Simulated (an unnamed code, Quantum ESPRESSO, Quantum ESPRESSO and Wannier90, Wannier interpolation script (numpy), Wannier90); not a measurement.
## ZrNb: intrinsic spin Hall effect

How well does ZrNb turn a charge current into a spin current?

Main program and level: Quantum ESPRESSO and Wannier90; PBE, plane waves, spinors with spin–orbit coupling; Wannier interpolation.

## (1) Set-up

The structure is orthorhombic, space group Cmmm (No. 65). The conventional cell has a = 3.440 Å, b = 4.879 Å, c = 4.869 Å, α = 90.00°, β = 90.00°, γ = 90.00°. Nearest to Zr lie 4 Nb at 2.98 Å and 4 Zr at 2.99 Å. Nearest to Nb lie 4 Zr at 2.98 Å and 4 Nb at 2.99 Å. Farther neighbours are not listed.

The cell is taken from the Materials Project. The cell comes from a database of computed structures and need not be a phase that has been made.

## (2) Self-consistent run

Without spin–orbit coupling the spin Hall conductivity of a non-magnetic crystal vanishes, so the run uses two-component states. It also sets the energy scale for the windows of the Wannier step.

scf.in reads:

```
&control
  calculation = 'scf', prefix = 'w', outdir = './tmp', pseudo_dir = './pseudo'
/
&system
  ibrav = 0, nat = 2, ntyp = 2
  ecutwfc = 70
  occupations = 'smearing', smearing = 'fd', degauss = 0.003675
  nbnd = 55
  noncolin = .true., lspinorb = .true.
/
&electrons
  conv_thr = 1e-09, mixing_beta = 0.4, mixing_mode = 'plain', electron_maxstep = 100
/
CELL_PARAMETERS angstrom
 1.72018800 -2.43955600 0.00000000
 1.72018800 2.43955600 0.00000000
 0.00000000 0.00000000 4.86948800
ATOMIC_SPECIES
 Zr 1.0 Zr.upf
 Nb 1.0 Nb.upf
ATOMIC_POSITIONS crystal
 Zr 0.50000000 0.50000000 0.50000000
 Nb 0.00000000 0.00000000 0.00000000
K_POINTS automatic
 7 7 5 0 0 0
```

Command:

```bash
OMP_NUM_THREADS=1 mpirun -n 2 pw.x -nk 2 -in scf.in > scf.out
```

Output:

```text
[excerpt: banner, timings and solver notes left out]
Program PWSCF v.7.5 starts
     bravais-lattice index     =            0
     lattice parameter (alat)  =       5.6409  a.u.
     unit-cell volume          =     275.8015 (a.u.)^3
     number of atoms/cell      =            2
     number of atomic types    =            2
     number of electrons       =        25.00
     number of Kohn-Sham states=           55
     kinetic-energy cutoff     =      70.0000  Ry
     charge density cutoff     =     280.0000  Ry
     scf convergence threshold =      1.0E-09
     mixing beta               =       0.4000
     number of iterations used =            8  plain     mixing
     Exchange-correlation= PBE
                           (   1   4   3   4   0   0   0)
     Non magnetic calculation with spin-orbit
     celldm(1)=   5.640913  celldm(2)=   0.000000  celldm(3)=   0.000000
     celldm(4)=   0.000000  celldm(5)=   0.000000  celldm(6)=   0.000000
     crystal axes: (cart. coord. in units of alat)
               a(1) = (   0.576269  -0.817260   0.000000 )
               a(2) = (   0.576269   0.817260   0.000000 )
               a(3) = (   0.000000   0.000000   1.631296 )
     reciprocal axes: (cart. coord. in units 2 pi/alat)
               b(1) = (  0.867650 -0.611800  0.000000 )
               b(2) = (  0.867650  0.611800 -0.000000 )
               b(3) = ( -0.000000  0.000000  0.613010 )
     PseudoPot. # 1 for Zr read from file:
     ./pseudo/Zr.upf
     Pseudo is Norm-conserving + core correction, Zval = 12.0
     Generated using ONCVPSP code by D. R. Hamann
     PseudoPot. # 2 for Nb read from file:
     ./pseudo/Nb.upf
     Pseudo is Norm-conserving + core correction, Zval = 13.0
     Generated using ONCVPSP code by D. R. Hamann
     atomic species   valence    mass     pseudopotential
     Zr               12.00     1.00000     Zr( 1.00)
     Nb               13.00     1.00000     Nb( 1.00)
      8 Sym. Ops., with inversion, found
   Cartesian axes
     site n.     atom                  positions (alat units)
         1        Zr     tau(   1) = (   0.5762691   0.0000000   0.8156479  )
         2        Nb     tau(   2) = (   0.0000000   0.0000000   0.0000000  )
     number of k points=    48  Fermi-Dirac smearing, width (Ry)=  0.0037
                       cart. coord. in units 2pi/alat
        k(    1) = (   0.0000000   0.0000000   0.0000000), wk =   0.0040816
        k(    2) = (   0.0000000   0.0000000   0.1226019), wk =   0.0081633
[... cut ...]
   -13.9466 -13.9466 -11.7729 -11.7729 -10.2027 -10.2027  -9.7570  -9.7570
    12.6153  12.6153  12.8347  12.8347  12.8500  12.8500  14.7329  14.7329
    17.2790  17.2790  19.1583  19.1583  19.8594  19.8594  20.1670  20.1670
    20.7431  20.7431  21.5293  21.5293  22.0086  22.0086  23.9249  23.9249
    24.5985  24.5985  25.0665  25.0665  27.0535  27.0535  27.4504  27.4504
    31.9005  31.9005  33.0599  33.0599  34.8111  34.8111  34.9123
          k =-0.0000-0.5244 0.1226 (  2717 PWs)   bands (ev):
   -38.4227 -38.4227 -32.1856 -32.1856 -16.1326 -16.1326 -14.1494 -14.1494
   -13.9393 -13.9393 -11.7826 -11.7826 -10.2073 -10.2073  -9.7724  -9.7724
    12.9224  12.9224  13.0287  13.0287  13.1358  13.1358  15.1002  15.1002
    16.3759  16.3759  18.4528  18.4528  19.7121  19.7121  19.9762  19.9762
    20.6293  20.6293  20.7528  20.7528  22.0482  22.0482  22.8900  22.8900
    25.9086  25.9086  26.3503  26.3503  27.4532  27.4532  28.2964  28.2964
    31.3550  31.3550  32.8362  32.8362  34.6950  34.6950  34.9694
          k =-0.0000-0.5244 0.2452 (  2715 PWs)   bands (ev):
   -38.4224 -38.4224 -32.1864 -32.1864 -16.1285 -16.1285 -14.1401 -14.1401
   -13.9270 -13.9270 -11.7985 -11.7985 -10.2146 -10.2146  -9.7972  -9.7972
    13.5292  13.5292  13.5586  13.5586  13.8323  13.8323  14.9814  14.9814
    16.1277  16.1277  17.4030  17.4030  17.9619  17.9619  18.5664  18.5664
    20.4943  20.4943  21.8490  21.8490  21.9960  21.9960  22.4545  22.4545
    26.5828  26.5828  27.8145  27.8145  28.3117  28.3117  30.0440  30.0440
    30.4245  30.4245  32.0045  32.0045  33.7563  33.7563  34.1445
     the Fermi energy is    15.7629 ev
!    total energy              =    -225.79420408 Ry
     estimated scf accuracy    <          1.2E-10 Ry
     smearing contrib. (-TS)   =      -0.00250612 Ry
     internal energy E=F+TS    =    -225.79169796 Ry
     The total energy is F=E-TS. E is the sum of the following terms:
     one-electron contribution =     -33.86824515 Ry
     hartree contribution      =      29.08685045 Ry
     xc contribution           =     -46.18252014 Ry
     ewald contribution        =    -174.82778312 Ry
     convergence has been achieved in  12 iterations
     XML data file, charge density, pseudopotentials, collected wavefunctions
     Called by init_run:
     Called by electrons:
     Called by c_bands:
     Called by *egterg:
     Called by h_psi:
                                        0.00s GPU  (    1087 calls)
     General routines
     Parallel routines
=------------------------------------------------------------------------------=
   JOB DONE.
=------------------------------------------------------------------------------=
=------------------------------------------------------------------------------=
   JOB DONE.
=------------------------------------------------------------------------------=
```

Elapsed: 93 s, on 2 MPI ranks of Arm Neoverse V2, shared host.

This step gave:

```yaml
fermi_energy: 15.76 eV
```

The run, held to time reversal, converged; its Fermi energy lies at 15.76 eV on this program's zero.

## (3) States along a path

A path that lies mostly off the mesh serves as the test of the interpolation.

bands.in reads:

```
&control
  calculation = 'bands', prefix = 'w', outdir = './tmp', pseudo_dir = './pseudo', verbosity = 'low'
/
&system
  ibrav = 0, nat = 2, ntyp = 2
  ecutwfc = 70
  occupations = 'smearing', smearing = 'fd', degauss = 0.003675
  nbnd = 55
  noncolin = .true., lspinorb = .true.
/
&electrons
  conv_thr = 1e-09, mixing_beta = 0.4, mixing_mode = 'plain', electron_maxstep = 100, diago_full_acc = .true.
/
CELL_PARAMETERS angstrom
 1.72018800 -2.43955600 0.00000000
 1.72018800 2.43955600 0.00000000
 0.00000000 0.00000000 4.86948800
ATOMIC_SPECIES
 Zr 1.0 Zr.upf
 Nb 1.0 Nb.upf
ATOMIC_POSITIONS crystal
 Zr 0.50000000 0.50000000 0.50000000
 Nb 0.00000000 0.00000000 0.00000000
K_POINTS crystal_b
6
 0.00000000 0.00000000 0.00000000 10
 -0.50000000 0.50000000 0.00000000 10
 -0.37429975 0.62570025 0.00000000 10
 0.37429975 0.37429975 0.00000000 10
 0.00000000 0.00000000 0.00000000 10
 0.00000000 0.00000000 0.50000000 10
```

Command:

```bash
OMP_NUM_THREADS=1 mpirun -n 2 pw.x -nk 2 -in bands.in > bands.out
```

Output:

```text
[excerpt: banner, timings and solver notes left out]
[banner, memory and clock lines left out]
     bravais-lattice index     =            0
     lattice parameter (alat)  =       5.6409  a.u.
     unit-cell volume          =     275.8015 (a.u.)^3
     number of atoms/cell      =            2
     number of atomic types    =            2
     number of electrons       =        25.00
     number of Kohn-Sham states=           55
     kinetic-energy cutoff     =      70.0000  Ry
     charge density cutoff     =     280.0000  Ry
     Exchange-correlation= PBE
[...]
-38.5428 -38.5428 -32.3912 -32.3912 -15.8719 -15.8719 -13.8656 -13.8656
   -13.5441 -13.5441 -11.3773 -11.3773  -9.7268  -9.7268  -9.3486  -9.3486
    11.9972  11.9972  12.1035  12.1035  15.2359  15.2359  15.6832  15.6832
    15.8193  15.8193  16.3109  16.3109  18.0956  18.0956  18.2402  18.2402
    18.7355  18.7355  19.2707  19.2707  19.3431  19.3431  20.0996  20.0996
    28.8877  28.8877  29.6634  29.6634  30.1608  30.1608  31.2483  31.2483
    32.5734  32.5734  33.1472  33.1472  35.0429  35.0429  35.4869
     XML data file, pseudopotentials, collected wavefunctions
                                        0.00s GPU  (    1073 calls)
                                        0.00s GPU  (    1073 calls)
```

It took 68 s on 2 MPI ranks.

## (4) States on the Wannier mesh

This interface needs every point of a uniform mesh, without symmetry, and many empty states for the outer window.

nscf.in reads:

```
&control
  calculation = 'nscf', prefix = 'w', outdir = './tmp', pseudo_dir = './pseudo', verbosity = 'low'
/
&system
  ibrav = 0, nat = 2, ntyp = 2
  ecutwfc = 70
  occupations = 'smearing', smearing = 'fd', degauss = 0.003675
  nbnd = 90
  noncolin = .true., lspinorb = .true.
  nosym = .true., noinv = .true.
/
&electrons
  conv_thr = 1e-09, mixing_beta = 0.4, mixing_mode = 'plain', electron_maxstep = 100, diago_full_acc = .true.
/
CELL_PARAMETERS angstrom
 1.72018800 -2.43955600 0.00000000
 1.72018800 2.43955600 0.00000000
 0.00000000 0.00000000 4.86948800
ATOMIC_SPECIES
 Zr 1.0 Zr.upf
 Nb 1.0 Nb.upf
ATOMIC_POSITIONS crystal
 Zr 0.50000000 0.50000000 0.50000000
 Nb 0.00000000 0.00000000 0.00000000
K_POINTS crystal
75
 0.0000000000 0.0000000000 0.0000000000 0.01333333
 0.0000000000 0.0000000000 0.3333333333 0.01333333
 0.0000000000 0.0000000000 0.6666666667 0.01333333
 ... (the rest of the uniform mesh)
```

Command:

```bash
OMP_NUM_THREADS=1 mpirun -n 2 pw.x -nk 2 -in nscf.in > nscf.out
```

Output:

```text
[excerpt: banner, timings and solver notes left out]
[banner, memory and clock lines left out]
     bravais-lattice index     =            0
     lattice parameter (alat)  =       5.6409  a.u.
     unit-cell volume          =     275.8015 (a.u.)^3
     number of atoms/cell      =            2
     number of atomic types    =            2
     number of electrons       =        25.00
     number of Kohn-Sham states=           90
     kinetic-energy cutoff     =      70.0000  Ry
     charge density cutoff     =     280.0000  Ry
[...]
36.6449  36.6449  38.1042  38.1042  39.7673  39.7673  40.3507  40.3507
    40.6531  40.6531  41.4890  41.4890  42.3240  42.3240  43.7631  43.7631
    45.1202  45.1202  45.9512  45.9512  46.2075  46.2075  46.3625  46.3625
    49.9614  49.9614  50.5321  50.5321  51.2641  51.2641  52.0292  52.0292
    52.9598  52.9598
     the Fermi energy is    15.8168 ev
     (compare with:    15.7629 eV, computed in scf)
     XML data file, pseudopotentials, collected wavefunctions
                                        0.00s GPU  (    1401 calls)
                                        0.00s GPU  (    1401 calls)
```

Elapsed: 3.4 min, on 2 MPI ranks; 6.9 min of CPU time.

## (5) Overlaps, projections and spin matrices

Overlaps between neighbouring points give spreads and the position operator; the spin matrices serve the spin current.

pw2wan.in reads:

```
&inputpp
  outdir = './tmp', prefix = 'w', seedname = 'w'
  write_mmn = .true., write_amn = .true., write_spn = .true., spn_formatted = .true.
/
```

Command:

```bash
OMP_NUM_THREADS=1 mpirun -n 2 pw2wannier90.x -in pw2wan.in > pw2wannier90.out
```

Output:

```text
[excerpt: banner, timings and solver notes left out]
[banner, memory and clock lines left out]
     Reading nscf_save data
     ./tmp/w.save/
     IMPORTANT: XC functional enforced from input :
     Exchange-correlation= PBE
                           (   1   4   3   4   0   0   0)
     Any further DFT definition will be discarded
     Please, verify this is what you really want
     Reading collected, re-writing distributed wavefunctions
      Spin CASE ( non-collinear )
  Wannier mode is: standalone
  -----------------
  *** Reading nnkp
  -----------------
[...]
0.576269    0.000000    0.815648  1  1  1    1.000000
[... cut ...]
  *** Compute  A projections
  Number of local k points =       75
  AMN calculated
  ---------------
  *** Compute  M
  ---------------
  Number of local k points =       75
  MMN calculated
  ------------------
  *** Compute  Spin
  ------------------
  Number of local k points =       75
  SPIN calculated
  *** Orbital terms are not computed
  *** SHC terms are not computed
  ----------------
  *** Write bands
  ----------------
  *** Plot info is not printed
  *** Parity info is not printed
  ------------
  *** Stop pp
  ------------
     Internal routines:
     Internal routines:
```

Elapsed: 48 s, on 2 MPI ranks; 95 s of CPU time.

## (6) Wannier90

The subspace is chosen for smoothness across the zone with the frozen states kept; with no localisation steps the functions are the projections of the trial orbitals on that subspace.

w.win reads:

```
num_wann = 36
num_bands = 74
exclude_bands = 1-16
dis_win_max = 51.75
dis_froz_max = 18.76
dis_num_iter = 100
dis_conv_tol = 1e-7
dis_mix_ratio = 0.8
num_iter = 0
conv_tol = 1e-6
conv_window = 4
num_print_cycles = 50
guiding_centres = true
spinors = true
spn_formatted = true
write_u_matrices = true
begin projections
f=0.500000,0.500000,0.500000:s;p;d
f=0.000000,0.000000,0.000000:s;p;d
end projections
begin unit_cell_cart
ang
 1.72018800 -2.43955600 0.00000000
 1.72018800 2.43955600 0.00000000
 0.00000000 0.00000000 4.86948800
end unit_cell_cart
begin atoms_frac
Zr 0.50000000 0.50000000 0.50000000
Nb 0.00000000 0.00000000 0.00000000
end atoms_frac
mp_grid = 5 5 3
begin kpoints
 0.0000000000 0.0000000000 0.0000000000
 0.0000000000 0.0000000000 0.3333333333
 0.0000000000 0.0000000000 0.6666666667
 ... (the rest of the uniform mesh)
end kpoints
```

Command:

```bash
OMP_NUM_THREADS=1 mpirun -n 2 wannier90.x w > wannier90.out
```

Output:

```text
[excerpt: banners, tables of k-points and intermediate centres left out]
                                    SYSTEM
                                    ------
                              Lattice Vectors (Ang)
                    a_1     1.720188  -2.439556   0.000000
                    a_2     1.720188   2.439556   0.000000
                    a_3     0.000000   0.000000   4.869488
                   Unit Cell Volume:      40.86956  (Ang^3)
                        Reciprocal-Space Vectors (Ang^-1)
                    b_1     1.826308  -1.287772   0.000000
                    b_2     1.826308   1.287772  -0.000000
                    b_3    -0.000000   0.000000   1.290317
 *----------------------------------------------------------------------------*
 |   Site       Fractional Coordinate          Cartesian Coordinate (Ang)     |
 +----------------------------------------------------------------------------+
 | zr   1   0.50000   0.50000   0.50000   |    1.72019   0.00000   2.43474    |
 | nb   1   0.00000   0.00000   0.00000   |    0.00000   0.00000   0.00000    |
 *----------------------------------------------------------------------------*
                                ------------
                                K-POINT GRID
[... cut ...]
  WF centre and spread   18  (  1.720188,  0.000000,  2.434744 )     1.14435627
  WF centre and spread   19  (  0.000000,  0.000000,  0.000000 )     2.36401437
  WF centre and spread   20  ( -0.000000, -0.000000, -0.000000 )     2.36401437
  WF centre and spread   21  (  0.000000, -0.000000, -0.000000 )     2.54764011
  WF centre and spread   22  ( -0.000000, -0.000000,  0.000000 )     2.54764011
  WF centre and spread   23  ( -0.000000,  0.000000,  0.000000 )     2.50862792
  WF centre and spread   24  (  0.000000,  0.000000, -0.000000 )     2.50862792
  WF centre and spread   25  (  0.000000,  0.000000, -0.000000 )     2.47231240
  WF centre and spread   26  ( -0.000000, -0.000000, -0.000000 )     2.47231240
  WF centre and spread   27  (  0.000000,  0.000000,  0.000000 )     1.15958432
  WF centre and spread   28  ( -0.000000,  0.000000, -0.000000 )     1.15958432
  WF centre and spread   29  (  0.000000, -0.000000, -0.000000 )     1.20110280
  WF centre and spread   30  (  0.000000,  0.000000,  0.000000 )     1.20110280
  WF centre and spread   31  (  0.000000,  0.000000,  0.000000 )     1.18311684
  WF centre and spread   32  ( -0.000000, -0.000000,  0.000000 )     1.18311684
  WF centre and spread   33  ( -0.000000,  0.000000, -0.000000 )     1.21468612
  WF centre and spread   34  ( -0.000000,  0.000000, -0.000000 )     1.21468612
  WF centre and spread   35  (  0.000000,  0.000000,  0.000000 )     1.06092005
  WF centre and spread   36  ( -0.000000, -0.000000, -0.000000 )     1.06092005
  Sum of centres and spreads ( 30.963384, -0.000000, 43.825392 )    64.63774098
         Spreads (Ang^2)       Omega I      =    37.876838459
        ================       Omega D      =     0.001186209
                               Omega OD     =    26.759716337
    Final Spread (Ang^2)       Omega Total  =    64.637741005
 Writing checkpoint file w.chk... done
 *---------------------------------------------------------------------------*
 |                               PLOTTING                                    |
 *---------------------------------------------------------------------------*
 *===========================================================================*
 *===========================================================================*
 All done: wannier90 exiting
```

Wannier90's subspace iteration was stopped at its cap, which is common practice; the check of the interpolation is the first test of the model.

This step gave:

```
gauge-invariant spread : 37.88 Å²
diagonal spread        : 0.001186 Å²
off-diagonal spread    : 26.76 Å²
total spread           : 64.64 Å²
```

(Part 1 of 2 ends here.)

[Logs and program files are shortened in this print: banners, set-up blocks, solver, clock and traceback lines can be left out without a mark of their own.]

[Logs are printed without paths, hosts, clocks, repeated set-up lines and the standing remarks that a program may print on its own settings, such as how far it seeks lower states.]

[Hosts, paths, dates, database ids (printed as entryN), source tags and the programs' standing remarks are cut or masked in the printed files.]

[Where a cell is said to come from a database of computed structures, the database is the Materials Project.]

[Lattice constants of own cells that a recipe calls measured were typed without a cited source.]
